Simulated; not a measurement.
# Charge state +1 of In_Al in AlN (P6_3mc), part 2 of 2

Wanted: the geometry of In_Al at charge +1 in AlN (P6_3mc), and the states that it brings. We take a cell of 72 host atoms with 1 Al taken out and 1 In put in.

Plane-wave PAW DFT, r2SCAN and HSE06; relaxation and single points of a defect supercell at fixed charge in a uniform background.

So far: The starting structure; Relaxation, r2SCAN.

### Step 3. Geometry, HSE06

Level of this step: plane-wave PAW DFT, HSE06; relaxation of all atoms of a supercell at fixed charge in a uniform background; PAW set soft_1.

A change of functional changes the forces, most of all where a carrier localises, so the structure is relaxed again under HSE06.

File qp1_M1.hrelax/input.yaml:

```yaml
crystal:
  checkpoint: "../qp1_M1.relax.run"
  host: checkpoint
total_charge: 1
basis:
  ecutwfc: 420
  xc_grid: 2
hamiltonian:
  xc: hse06
  pseudopotentials: { kind: paw, paw: { folder: soft_1 } }
kpoints:
  mp_grid: { grid: [1, 1, 1], shift: [0.25, 0.25, 0.25] }
magnetization:
  spin_polarized: true
  initial_magnetization: 1
  spin_locking: { lock_magnetization: hard }
scf:
  occupations: { method: fixed }
  max_iter: 100
output:
  forces: true
  charged_corrections:
    epsilon: [4.49, 4.49, 4.72]
    static_epsilon: [8.15, 8.15, 9.65]
    defect_position: [0.444444, 0.555556, 0.499602]
relax:
  f_tol: 0.03
  max_steps: 40
  escape_saddle: false
checkpoint:
  write: "../qp1_M1.hrelax.run"
  compress: false
  write_wavefunctions: true
  write_every: 100000
```

Launch:

```
$ dft run input.yaml --threads 8 --pin off --max-ram 18841MiB --backend cpu --events-out ev --progress --plain --runs-dir out
```

Numbers of over 12 decimals in the logs are rounded to 6 here.

What it wrote:

```text
[...]
Warning: kpoints.mp_grid.shift: disabling space-group detection — at a shift other than 0 and half a step a hybrid functional's run that is held to the crystal's symmetry can end above its lowest state, and by default nothing tells of it, so the full k-mesh [...]
crystal.checkpoint: the structure is that of <dir>, a `relax` run, at its step 6: its result, under r2scan at a charge of 1 e; 72 atoms read, 1 with a starting moment; this deck's functional is hse06; [...]
exact exchange: scf.exx.singularity resolves to wigner_seitz, which cuts the screened interaction at the faces of the exchange supercell's Wigner-Seitz cell, so that each pair interacts once, at the shortest of its separations (the periodic images that this [...]
[...]
davidson cushion auto → on  (no smearing: the cushion is to keep the highest requested band from converging to the state above it; pin scf.eigensolver.cushion to override)
Crystal: 72 atoms, lattice volume = 748.907 Å³
Basis set: ecut = 420 eV, 14685 PW (Γ), exchange–correlation on 128×128×144 points (8 copies of the dense FFT grid, shifted against one another)
Bands: 221, of which v1, the nominal top of the filled ones, is band 149 counted from 1 (148 counted from 0)
Symmetry: 1 space group operations
k-points: 1
[...]
Starting moments: Σ|m| = 1 μB on 1 of 72 sites
[...]
SCF iter  16: F=-38337.707417 eV  HF=-38337.707417 eV  |F-HF|=6.65e-8  |Δ(HF+E_count)|=   4.00e-8  Δρ=2.64e-6 (↑1.93e-6 ↓2.64e-6)  dr2=9.81e-8  dr2_m=2.44e-8  M=1.000 μB ∫|m|=1.113 μB  ethr=6.89e-11  ⟨swp⟩=4.0  Hψ=1207  notcnv=0
SCF 1 converged in 16 iterations: F = -38337.707417 eV  dr2 = 9.81e-8
[...]
Starting moments: Σ|m| = 1 μB on 1 of 72 sites; this step starts from the density that it was given
[...]
Exchange kernel: α = 0.2500, screened, ω = 0.2079 Å⁻¹, Wigner–Seitz truncation, v(0) = 858.6100 eV·Å³, q-mesh 1×1×1, nearest image of the exchange supercell L = 9.32 Å, pair-density grid 45×45×48, without the augmentation charges, whose exchange is taken in [...]
Frozen-core exchange: fock
[...]
SCF iter   7: F=-38357.685832 eV  HF=-38357.685875 eV  |F-HF|=4.33e-5  |Δ(HF+E_count)|=   1.37e-4  Δρ=8.38e-5 (↑8.38e-5 ↓4.03e-5)  dr2=6.09e-5  dr2_m=1.86e-5  M=1.000 μB ∫|m|=1.234 μB  ethr=1.91e-7  ⟨swp⟩=3.5  Hψ=1118  notcnv=0
SCF 2 stopped early in 7 iterations: F = -38357.685832 eV  dr2 = 6.09e-5
  Residual-converged pass: ⟨swp⟩=4.0  Hψ=1145  notcnv=0  max |occ|·‖R‖ = 6.0e-6 eV (tolerance 6.7e-6 eV)  dr2=6.11e-5  dr2_m=1.88e-5  dr2_onsite=5.07e-6  max |Δocc| = 0.0e0
hybrid outer 1: dexx = +1.851e-1 eV, tail = 2.32e-4 eV
SCF iter   1: F=—  HF=-38357.684988 eV  |F-HF|=—  |Δ(HF+E_count)|=         —  Δρ=4.12e-5 (↑2.63e-5 ↓4.12e-5)  dr2=4.51e-5  dr2_m=3.71e-6  M=1.000 μB ∫|m|=1.234 μB  β_m=0.30  ethr=3.90e-7  ⟨swp⟩=3.0  Hψ=989  notcnv=0
[...]
SCF iter   7: F=-38357.684999 eV  HF=-38357.684999 eV  |F-HF|=1.29e-8  |Δ(HF+E_count)|=   8.71e-8  Δρ=1.43e-6 (↑1.43e-6 ↓1.40e-6)  dr2=2.37e-8  dr2_m=6.09e-9  M=1.000 μB ∫|m|=1.235 μB  ethr=1.95e-10  ⟨swp⟩=4.5  Hψ=1240  notcnv=0
SCF 3 converged in 7 iterations: F = -38357.684999 eV  dr2 = 2.37e-8
[...]
hybrid outer 2: dexx = +4.413e-5 eV, tail = 8.49e-8 eV, Δε = 5.30e-3 eV (about 1.43e-4 eV left of the loop's levels), ΔF = 4.71e-2 eV/Å (tail 3.08e-3)
WARN: the filled states extend beyond the cell (their overlap across the Brillouin zone is 0.235, against 0 in a metal and nearly 1 for localised states). With one k-point a hybrid's gap, moments and forces can then be wrong. [...]
this state was not tested for a lower state beside it, because the functional holds exact exchange (a hybrid, or Hartree-Fock), whose exchange loop this test does not read (fock_operator); [...]
relax step   1: F+E_penalty+E_count = -38357.68499936 eV  Δ(F+E_penalty+E_count) = +0.000e0 eV  max|allowed force component| = 4.992e-1 eV/Å  Δτ_max = 0.0000 Å  (30 SCF iters, accepted)
[...]
relax step   2: F+E_penalty+E_count = -38357.70906752 eV  Δ(F+E_penalty+E_count) = -2.407e-2 eV  max|allowed force component| = 3.019e-1 eV/Å  Δτ_max = 0.0155 Å  (13 SCF iters, dr2 threshold 1.56e-5 eV, accepted)
relax step   3: F+E_penalty+E_count = -38357.72235384 eV  Δ(F+E_penalty+E_count) = -1.329e-2 eV  max|allowed force component| = 1.700e-1 eV/Å  Δτ_max = 0.0350 Å  (13 SCF iters, dr2 threshold 5.70e-6 eV, accepted)
relax step   4: F+E_penalty+E_count = -38357.72723464 eV  Δ(F+E_penalty+E_count) = -4.881e-3 eV  max|allowed force component| = 3.386e-2 eV/Å  Δτ_max = 0.0094 Å  (11 SCF iters, dr2 threshold 9.17e-6 eV, accepted)
relax step   5: F+E_penalty+E_count = -38357.72723482 eV  Δ(F+E_penalty+E_count) = -1.806e-7 eV  max|allowed force component| = 3.382e-2 eV/Å  Δτ_max = 0.0000 Å  (5 SCF iters, accepted)
[...]
relax step   6: F+E_penalty+E_count = -38357.72752385 eV  Δ(F+E_penalty+E_count) = -2.890e-4 eV  max|allowed force component| = 1.807e-2 eV/Å  Δτ_max = 0.0027 Å  (11 SCF iters, accepted)
hybrid SCF converged: 2 outer / 11 inner (+0 warm-up), last move |dexx| = 1.53e-7 eV, tail = 2.10e-8 eV
Magnetization: 1.0000 μB (149.0000 up, 148.0000 down)
Absolute magnetization: 1.2257 μB (∫|ρ↑−ρ↓|, with the PAW one-centre terms)
[...]
Per-site moments (μB) at R_I (Å): [(2.567957898205371e-5, 0.777143), (-0.000193504, 0.766164), (0.00302724, 0.776790), [... 69 left out ...]
Free energy (F): -38357.727524 eV
[...]
Internal energy: -38357.727524 eV  (E = F + TS)
E sigma→0 (E₀):  -38357.727524 eV
Fermi energy:    6.225919 (↑ 6.207938, ↓ 6.225919) eV
[...]
--- Forces (eV/Å), atoms counted from 1 ---
  atom   1  Al     0.00002139     0.00206727     0.00377869
  atom   2  Al     0.00718362     0.00521039     0.00020268
  [... 6 atoms left out ...]
  atom   9  Al     0.00268087     0.00168982     0.00166776
  [... 1 atom left out ...]
  atom  11  N      0.01329942     0.00637181     0.00705767
  [... 1 atom left out ...]
  atom  13  Al    -0.00429801    -0.00219514    -0.00104392
  [... 19 atoms left out ...]
  atom  33  Al    -0.00085190    -0.00006021    -0.00213095
  atom  34  In    -0.01591410    -0.01073788    -0.01808288
  atom  35  N     -0.00349480    -0.00096000     0.00044117
  atom  36  N      0.00075568     0.00032917    -0.00065841
  [... 3 atoms left out ...]
  atom  40  N     -0.00288685    -0.00130969    -0.00052904
  atom  41  Al    -0.00083573    -0.00026106    -0.00251179
  [... 1 atom left out ...]
  atom  43  N     -0.00101293    -0.00086454     0.00042263
  [... 29 atoms left out ...]
  max |Σ_I F_I| component: 9.50e-4 eV/Å
[...]
--- Band table (eV) ---
[...]
guard bands above this table: 21 of the run's 221 bands. The solve was not asked for them (output.publish_guard_bands: true or output.eigenvalues: true publishes all)
--- Relaxed structure (6 steps of the walk, 6 accepted, 0 SCFs on fresh bases) ---
  F+E_penalty+E_count = -38357.72752385 eV   max|allowed force component| = 1.807e-2 eV/Å
  atoms:
    - { symbol: Al, position: [0.222447, 0.110501, 0.249187], spin: 0.0 }
    - { symbol: Al, position: [0.106841, 0.217095, 0.499685], spin: 0.0 }
    [... 6 atoms left out ...]
    - { symbol: Al, position: [0.217548, 0.441625, 0.245224], spin: 0.0 }
    [... 1 atom left out ...]
    - { symbol: N, position: [0.199382, 0.432430, 0.435418], spin: 0.0 }
    [... 1 atom left out ...]
    - { symbol: Al, position: [0.213584, 0.439762, 0.753885], spin: 0.0 }
    [... 19 atoms left out ...]
    - { symbol: Al, position: [0.558215, 0.441891, 0.245350], spin: 0.0 }
    - { symbol: In, position: [0.444309, 0.555864, 0.492474], spin: 0.0 }
    - { symbol: N, position: [0.566654, 0.433695, 0.435589], spin: 0.0 }
    - { symbol: N, position: [0.444900, 0.555279, 0.194478], spin: 0.0 }
    [... 3 atoms left out ...]
    - { symbol: N, position: [0.445066, 0.555511, 0.714570], spin: 1.0 }
    - { symbol: Al, position: [0.558616, 0.782598, 0.245207], spin: 0.0 }
    [... 1 atom left out ...]
    - { symbol: N, position: [0.567866, 0.800882, 0.435629], spin: 0.0 }
    [... 29 atoms left out ...]
```

Run time: 12 min. Hardware: 8 threads of Arm Neoverse V2, shared host; peak memory 3.4 GiB.

Relaxation path:

| step | energy less that of the first step (eV) | largest force component (eV/Å) |
| --- | --- | --- |
| 1 | 0.0000 | 0.4992 |
| 2 | -0.0241 | 0.3019 |
| 3 | -0.0374 | 0.1700 |
| 4 | -0.0422 | 0.0339 |
| 5 | -0.0422 | 0.0338 |
| 6 | -0.0425 | 0.0181 |

The atoms that moved most (Å):

```
atom      dx      dy      dz  length
In34   0.000   0.000  -0.050   0.050
Al45  -0.001   0.028  -0.002   0.028
Al13  -0.024  -0.013   0.000   0.027
Al37   0.023  -0.012   0.000   0.026
 N40  -0.003   0.000   0.017   0.017
 N36   0.001   0.001   0.015   0.015
Al38   0.001   0.000   0.014   0.014
 N11  -0.004  -0.003   0.011   0.012
```

The largest force component ends at 0.0181 eV/Å, within the tolerance of 0.03 eV/Å. The energy fell by 0.04 eV.

Neighbours of In34 at the end:

| atom | distance (Å) |
| --- | --- |
| N35 | 2.053 |
| N11 | 2.057 |
| N43 | 2.057 |
| N40 | 2.211 |
| N36 | 2.967 |
| Al9 | 3.068 |
| Al41 | 3.068 |
| Al33 | 3.072 |

### Step 4. Levels and charges at this geometry

This run also reports how far each state near the gap is spread, and the spin density at the nuclei.

File qp1_M1.hyb/input.yaml:

```yaml
crystal:
  checkpoint: "../qp1_M1.hrelax.run"
  host: checkpoint
total_charge: 1
basis:
  ecutwfc: 420
  xc_grid: 2
hamiltonian:
  xc: hse06
  pseudopotentials: { kind: paw, paw: { folder: soft_1 } }
kpoints:
  mp_grid: { grid: [1, 1, 1], shift: [0.25, 0.25, 0.25] }
magnetization:
  spin_polarized: true
  initial_magnetization: 1
  spin_locking: { lock_magnetization: hard }
scf:
  occupations: { method: fixed }
  max_iter: 100
output:
  forces: true
  charged_corrections:
    epsilon: [4.49, 4.49, 4.72]
    static_epsilon: [8.15, 8.15, 9.65]
    defect_position: [0.444444, 0.555556, 0.499602]
  eigenvalues: true
  eigenstates: { localisation: true }
  populations: true
  efg: {}
  write_density: true
  write_potential: true
  volumetric_format: npy
checkpoint:
  read: "../qp1_M1.hrelax.run"
  write: "../qp1_M1.hyb.run"
  compress: false
  write_wavefunctions: false
  write_every: 100000
```

What it wrote:

```text
[...]
Warning: checkpoint.read: spin seed differs: saved <digest>, current <digest>; [...]
[...]
In: output.efg is read without spin–orbit coupling, which moves field gradients at and beside such atoms by some per cent and up to a factor of two; PAW files take it under magnetization.noncollinear and magnetization.spin_orbit
[...]
Crystal: 72 atoms, lattice volume = 748.907 Å³
Basis set: ecut = 420 eV, 14685 PW (Γ), exchange–correlation on 128×128×144 points (8 copies of the dense FFT grid, shifted against one another)
Bands: 221, of which v1, the nominal top of the filled ones, is band 149 counted from 1 (148 counted from 0)
Symmetry: 1 space group operations
k-points: 1
[...]
atom  43  N  V_zz =    +3.391240   η = 0.2239   by run symmetry: not_imposed
[...]
F Makov-Payne    = n/a  (the rows are of the electrons' constant alone; dft place-levels tells what screens the charge)
[...]
--- Band table (eV) ---
[...]
--- Löwdin populations: 72 sites ---
  site symbol       q [e]    m [muB]
     0     Al      1.8748    -0.0018
     1     Al      1.8765    -0.0030
  [... 6 atoms left out ...]
     8     Al      1.8749    -0.0014
  [... 1 atom left out ...]
    10      N      5.9897     0.0580
  [... 1 atom left out ...]
    12     Al      1.8776    -0.0178
  [... 19 atoms left out ...]
    32     Al      1.8747    -0.0015
    33     In     11.9754    -0.0004
    34      N      5.9897     0.0630
    35      N      6.0295     0.0095
  [... 3 atoms left out ...]
    39      N      5.8184     0.5114
    40     Al      1.8749    -0.0018
  [... 1 atom left out ...]
    42      N      5.9859     0.0697
  [... 29 atoms left out ...]
  spilling = 0.007937 (of n_electrons = 297.000000)
[key lines of the parts left out:]
Magnetization: 1.0000 μB (149.0000 up, 148.0000 down)
Free energy (F): -38357.727524 eV
Fermi energy:    6.225917 (↑ 6.207934, ↓ 6.225917) eV
```

Elapsed: 100 s, on 8 threads; peak memory 2.9 GiB.

States next to the filling edge at the first k-point, on the run's own zero (eigenstates.tsv). The participation number counts the atoms that a state is spread over, of 72; bands count from 0.

| spin | band | energy (eV) | occupation | participation | largest share on | share |
| --- | --- | --- | --- | --- | --- | --- |
| down | 142 | 5.890 | 1.00 | 40.6 | N43 | 0.05 |
| down | 143 | 5.936 | 1.00 | 39.0 | N35 | 0.05 |
| down | 144 | 5.964 | 1.00 | 41.8 | N11 | 0.05 |
| down | 145 | 6.111 | 1.00 | 40.3 | N59 | 0.06 |
| down | 146 | 6.159 | 1.00 | 28.6 | N35 | 0.10 |
| down | 147 | 6.226 | 1.00 | 39.4 | N68 | 0.04 |
| down | 148 | 7.054 | 0.00 | 6.4 | N40 | 0.36 |
| down | 149 | 12.830 | 0.00 | 19.4 | In34 | 0.16 |
| down | 150 | 13.115 | 0.00 | 67.7 | N43 | 0.02 |
| down | 151 | 13.169 | 0.00 | 63.7 | Al38 | 0.03 |
| down | 152 | 13.398 | 0.00 | 65.8 | Al18 | 0.03 |
| up | 143 | 5.859 | 1.00 | 40.6 | N43 | 0.05 |
| up | 144 | 5.907 | 1.00 | 37.8 | N35 | 0.05 |
| up | 145 | 6.030 | 1.00 | 41.6 | N4 | 0.05 |
| up | 146 | 6.073 | 1.00 | 38.3 | N59 | 0.06 |
| up | 147 | 6.099 | 1.00 | 37.0 | N35 | 0.05 |
| up | 148 | 6.208 | 1.00 | 43.4 | N24 | 0.04 |
| up | 149 | 12.644 | 0.00 | 13.5 | In34 | 0.20 |
| up | 150 | 13.111 | 0.00 | 67.4 | Al37 | 0.02 |
| up | 151 | 13.157 | 0.00 | 64.3 | Al38 | 0.03 |
| up | 152 | 13.386 | 0.00 | 65.5 | Al2 | 0.03 |
| up | 153 | 13.441 | 0.00 | 65.3 | In34 | 0.03 |

Under HSE06 at one point at (¼, ¼, ¼), the highest filled state is spin down, spread over 39 of 72 atoms, and the lowest empty one, 0.83 eV above it, is spin down, spread over 6 of 72 atoms.

Valence electrons by atom (Löwdin), nearest atoms first, with the excess over far atoms of the same element, which can also hold differences between inequivalent host sites (the log counts sites from 0):

```
atom  distance from the centre (Å)  electrons  excess
In34                          0.07     11.975       -
 N35                          2.07      5.990  -0.049
 N11                          2.08      5.990  -0.049
 N43                          2.08      5.986  -0.053
 N40                          2.14      5.818  -0.220
 N36                          3.04      6.030  -0.009
 Al9                          3.13      1.875   0.000
Al41                          3.13      1.875   0.000
```

The largest moments in the atoms' spheres: N40 0.36, N15 0.06, N47 0.05, N39 0.05, N43 0.05, N35 0.04 μB.

Isotropic hyperfine couplings from the contact spin densities (Fermi contact term with core polarisation, no dipolar part), the largest:

```csv
atom,isotope,distance from the centre (Å),contact spin density (e/Å³),A (MHz)
In34,115In,0.07,-3.49,-509.6
Al13,27Al,3.14,-0.147,-25.5
Al45,27Al,3.15,-0.141,-24.4
Al37,27Al,3.15,-0.138,-23.8
N40,14N,2.14,0.287,13.7
Al38,27Al,4.96,0.0373,6.4
Al6,27Al,5.88,-0.0323,-5.6
Al70,27Al,5.88,-0.0302,-5.2
Al62,27Al,5.88,-0.0285,-4.9
Al46,27Al,5.88,-0.0272,-4.7
```

Spin density in the ac plane at fractional y = 0.556, through the centre, with atoms of Al and N and In within 0.45 Å of it.

Values in e/Å³, 13 rows by 16 columns, each cell a mean:
```
0.00 0.00 0.00 0.00 0.00 0.00 0.00 0.00 0.00 0.00 0.00 0.00 0.00 0.00 0.00 0.00
0.00 0.00 0.00 0.00 0.00 0.00 0.00 0.00 0.00 0.00 0.00 0.00 0.00 0.00 0.00 0.00
0.00 0.00 0.00 0.00 0.00 0.01 0.10 0.19 0.04 0.00 0.00 0.00 0.00 0.00 0.00 0.00
0.00 0.00 0.00 0.00 0.00 0.00 0.16 0.43 0.04 0.00 0.00 0.00 0.00 0.00 0.00 0.00
0.00 0.00 0.00 0.00 0.00 0.01 0.13 0.29 0.05 0.00 0.00 0.00 0.00 0.00 0.00 0.00
0.00 0.00 0.00 0.00 0.00 0.00 0.01 0.02 0.00 0.00 0.00 0.00 0.00 0.00 0.00 0.00
0.00 0.00 0.00 0.00 0.00 0.00 0.01 0.03 0.00 0.00 0.00 0.00 0.00 0.00 0.00 0.00
0.00 0.00 0.00 0.00 0.00 0.00 0.01 0.02 0.00 0.00 0.00 0.00 0.00 0.00 0.00 0.00
0.00 0.00 0.00 0.00 0.00 0.00 0.00 0.00 0.00 0.00 0.00 0.00 0.00 0.00 0.00 0.00
0.00 0.01 0.00 0.00 0.00 0.00 0.00 0.01 0.00 0.00 0.00 0.00 0.01 0.00 0.00 0.00
0.00 0.01 0.01 0.00 0.00 0.00 0.00 0.01 0.00 0.00 0.00 0.00 0.01 0.01 0.00 0.00
0.00 0.00 0.00 0.00 0.00 0.00 0.00 0.00 0.00 0.00 0.00 0.00 0.01 0.00 0.00 0.00
0.00 0.00 0.00 0.00 0.00 0.00 0.00 0.00 0.00 0.00 0.00 0.00 0.00 0.00 0.00 0.00
```
Columns run along a (9.3 Å), rows up along c (10.0 Å). Atoms in or near the plane, at fractional coordinates: Al at (0.11, 0.50), N at (0.11, 0.19), Al at (0.11, 0.00), N at (0.11, 0.69), In at (0.44, 0.49), N at (0.44, 0.19), Al at (0.44, 0.00), N at (0.45, 0.71), Al at (0.78, 0.50), N at (0.78, 0.19), Al at (0.78, 0.00), N at (0.78, 0.69).

Valence density in the ac plane at fractional y = 0.556, through the centre, with atoms of Al and N and In within 0.45 Å of it. It is the smooth field of the valence electrons, not physical close to the nuclei.

Values in units of 1e0 e/Å³, 13 rows by 16 columns, each cell a mean:
```
0.3 0.1 0.1 0.4 0.5 0.4 0.2 0.1 0.3 0.5 0.5 0.2 0.1 0.2 0.4 0.5
0.2 0.1 0.1 0.2 0.3 0.2 0.1 0.1 0.2 0.2 0.2 0.1 0.1 0.1 0.2 0.3
0.2 0.4 0.4 0.2 0.1 0.2 0.5 0.7 0.4 0.2 0.1 0.3 0.4 0.3 0.2 0.1
0.7 2.4 2.3 0.6 0.2 0.5 2.2 3.0 1.3 0.2 0.3 1.2 2.7 1.7 0.4 0.2
0.5 2.0 1.9 0.5 0.1 0.2 0.8 1.2 0.5 0.1 0.2 0.9 2.3 1.3 0.3 0.1
0.2 0.3 0.3 0.2 0.1 0.2 1.4 2.2 0.7 0.1 0.1 0.2 0.3 0.3 0.1 0.1
0.3 0.1 0.1 0.3 0.3 0.6 5.0 8.0 2.3 0.3 0.3 0.2 0.1 0.1 0.4 0.4
0.3 0.1 0.1 0.3 0.3 0.3 1.1 1.8 0.6 0.3 0.3 0.2 0.1 0.2 0.4 0.4
0.1 0.1 0.1 0.1 0.1 0.1 0.2 0.2 0.1 0.1 0.1 0.1 0.1 0.1 0.2 0.2
0.4 1.2 1.1 0.4 0.1 0.3 1.0 1.4 0.6 0.2 0.2 0.6 1.3 0.8 0.3 0.2
0.8 2.9 2.7 0.7 0.2 0.4 2.1 3.1 1.2 0.2 0.3 1.3 3.2 2.0 0.4 0.2
0.3 0.9 0.8 0.3 0.1 0.2 0.6 0.9 0.4 0.1 0.1 0.5 1.0 0.6 0.2 0.1
0.2 0.1 0.1 0.2 0.2 0.2 0.1 0.1 0.2 0.2 0.2 0.2 0.1 0.1 0.2 0.2
```
Columns run along a (9.3 Å), rows up along c (10.0 Å). Atoms in or near the plane, at fractional coordinates: Al at (0.11, 0.50), N at (0.11, 0.19), Al at (0.11, 0.00), N at (0.11, 0.69), In at (0.44, 0.49), N at (0.44, 0.19), Al at (0.44, 0.00), N at (0.45, 0.71), Al at (0.78, 0.50), N at (0.78, 0.19), Al at (0.78, 0.00), N at (0.78, 0.69).

Electrostatic potential energy in the ac plane at fractional y = 0.556, through the centre, with atoms of Al and N and In within 0.45 Å of it. With pseudopotentials it is smooth inside the atoms' cores, unlike the true potential.

Ten even steps from '0' (-35 eV) to '9' (11 eV), each cell a mean:
```
76897799977986799867986899
97666899986667999986668999
99889999999889999998889999
99999999999999999999999999
99999988899889988899999888
89778877885237877898689877
86103888882004888872027877
95002899994116999971017999
98447999998779999996359999
98778999987668999998778999
86776899963224799976766899
77997699841112699868996899
76896799841112699867986899
97667899973224899986667999
99889999998778999999889999
99999999999999999999999999
99999988899999988999999888
89778977898668877898789877
86104887883015887872027877
95002898983005999971017999
98436999997458999995359999
98778999998778999997779999
86776799976776899976767899
77997699967996799868996899
```
Columns run along a (9.3 Å; values clipped at the 3rd and 97th percentile), rows up along c (10.0 Å). Atoms in or near the plane, at fractional coordinates: Al at (0.11, 0.50), N at (0.11, 0.19), Al at (0.11, 0.00), N at (0.11, 0.69), In at (0.44, 0.49), N at (0.44, 0.19), Al at (0.44, 0.00), N at (0.45, 0.71), Al at (0.78, 0.50), N at (0.78, 0.19), Al at (0.78, 0.00), N at (0.78, 0.69).

### Step 5. Results

```yaml
charge: +1
total_moment: 1.00 μB, locked in the input
energy_gained_in_the_first_finished_relaxation_of_this_state_as_set_up: 4.26 eV, from the randomly displaced start
largest_displacement_from_the_ideal_sites_hse06: 0.24 Å, counted against the far atoms
neighbours_of_in34_hse06: N 2.05, N 2.06, N 2.06, N 2.21, N 2.97, Al 3.07, Al 3.07, Al 3.07 Å
move_of_in34_off_its_site: 0.07 Å
highest_filled_state_at_the_first_k_point: spin down, spread over 39 of 72 atoms
lowest_empty_state_at_the_first_k_point: 0.83 eV above it, spin down, spread over 6 of 72 atoms
largest_moment_in_an_atom_s_sphere: 0.36 μB on N40, 2.1 Å from the centre
largest_contact_hyperfine_coupling: -510 MHz (115In, In34)
```

What this shows: At charge +1 the cell relaxes by 4.26 eV from its start (a figure that depends in part on that start) in its first finished relaxation; after the last one (HSE06) atoms stand up to 0.24 Å from the ideal sites; at the first k-point the highest filled state is spread over 39 of 72 atoms and the lowest empty one lies 0.83 eV above it. The energy fell by 4.259 eV from the randomly displaced start; against the sites as typed, N40 ends farthest off, by 0.22 Å, once the mean shift is taken out. Under HSE06, from the first step to the last the energy fell by 0.043 eV, and the largest move was 0.05 Å (In34). Limits: one k-point off the zone centre stands for the whole zone; spin–orbit coupling, which can matter with heavy atoms, is left out.

[Logs are printed without paths, hosts, clocks, repeated set-up lines and the standing remarks that a program may print on its own settings, such as how far it seeks lower states.]

[Hosts, paths, dates, database ids (printed as entryN), source tags and the programs' standing remarks are cut or masked in the printed files.]

[A defect's name tells the site on which it was built; relaxed atoms can leave that site.]

[For some hosts the program warned that the k-mesh of the response run may be too coarse for force constants and the static dielectric constant; such warnings are not shown here.]
